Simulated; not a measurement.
Wanted: a high index at 1550 nm with the onset over 1.2 eV, as computed with an electronic-structure code, PBE, independent particles, without spin-orbit coupling.

**Question.** Which candidate fits best?
A. ZnO (P6_3mc)
B. MgO (Fm-3m)
C. BaTiO3 (P4/mmm)
D. PbI2 (P-3m1)

**Answer.** D. PbI2: onset 2.63 eV, n(1550 nm) = 2.75, ε∞ 7.32/6.94; BaTiO3: onset 1.91 eV, n(1550 nm) = 2.65, ε∞ 6.85/6.83; MgO: onset 4.71 eV, n(1550 nm) = 1.81, ε∞ 3.26; ZnO: onset 0.83 eV, n(1550 nm) = 2.49, ε∞ 5.19/5.22. Onset means α over 10⁴ cm⁻¹ along the first axis, or the direct gap if that lies higher, at a semilocal gap, which is as a rule too small; an indirect gap lets a real crystal absorb weakly lower down.

Measured cost of this study's runs, whether or not they are used above (PBE, cutoff 420 eV), on shared hosts:

| run | formula | atoms | k-mesh | dense mesh | hardware | wall time |
| --- | --- | --- | --- | --- | --- | --- |
| SCF and bands | BaTiO3 | 5 | 6×6×6 | – | 4 threads of Arm Neoverse V2 | 1.8 s |
| SCF and optical response | BaTiO3 | 5 | 6×6×6 | 8×8×8 | 4 threads of Arm Neoverse V2 | 22 s |
| SCF and bands | PbI2 | 3 | 6×6×4 | – | 4 threads of Intel Xeon Platinum 8488C (Sapphire Rapids) | 2 s |
| SCF and optical response | PbI2 | 3 | 6×6×4 | 9×9×4 | 4 threads of Intel Xeon Platinum 8488C (Sapphire Rapids) | 54 s |
| SCF and bands | MgO | 2 | 9×9×9 | – | 4 threads of Intel Xeon Platinum 8488C (Sapphire Rapids) | 2.1 s |
| SCF and optical response | MgO | 2 | 9×9×9 | 10×10×10 | 4 threads of Intel Xeon Platinum 8488C (Sapphire Rapids) | 2.6 s |
| SCF and bands | ZnO | 4 | 8×8×5 | – | 4 threads of Arm Neoverse V1 | 5.2 s |
| SCF and optical response | ZnO | 4 | 8×8×5 | 9×9×5 | 4 threads of Arm Neoverse V1 | 44 s |
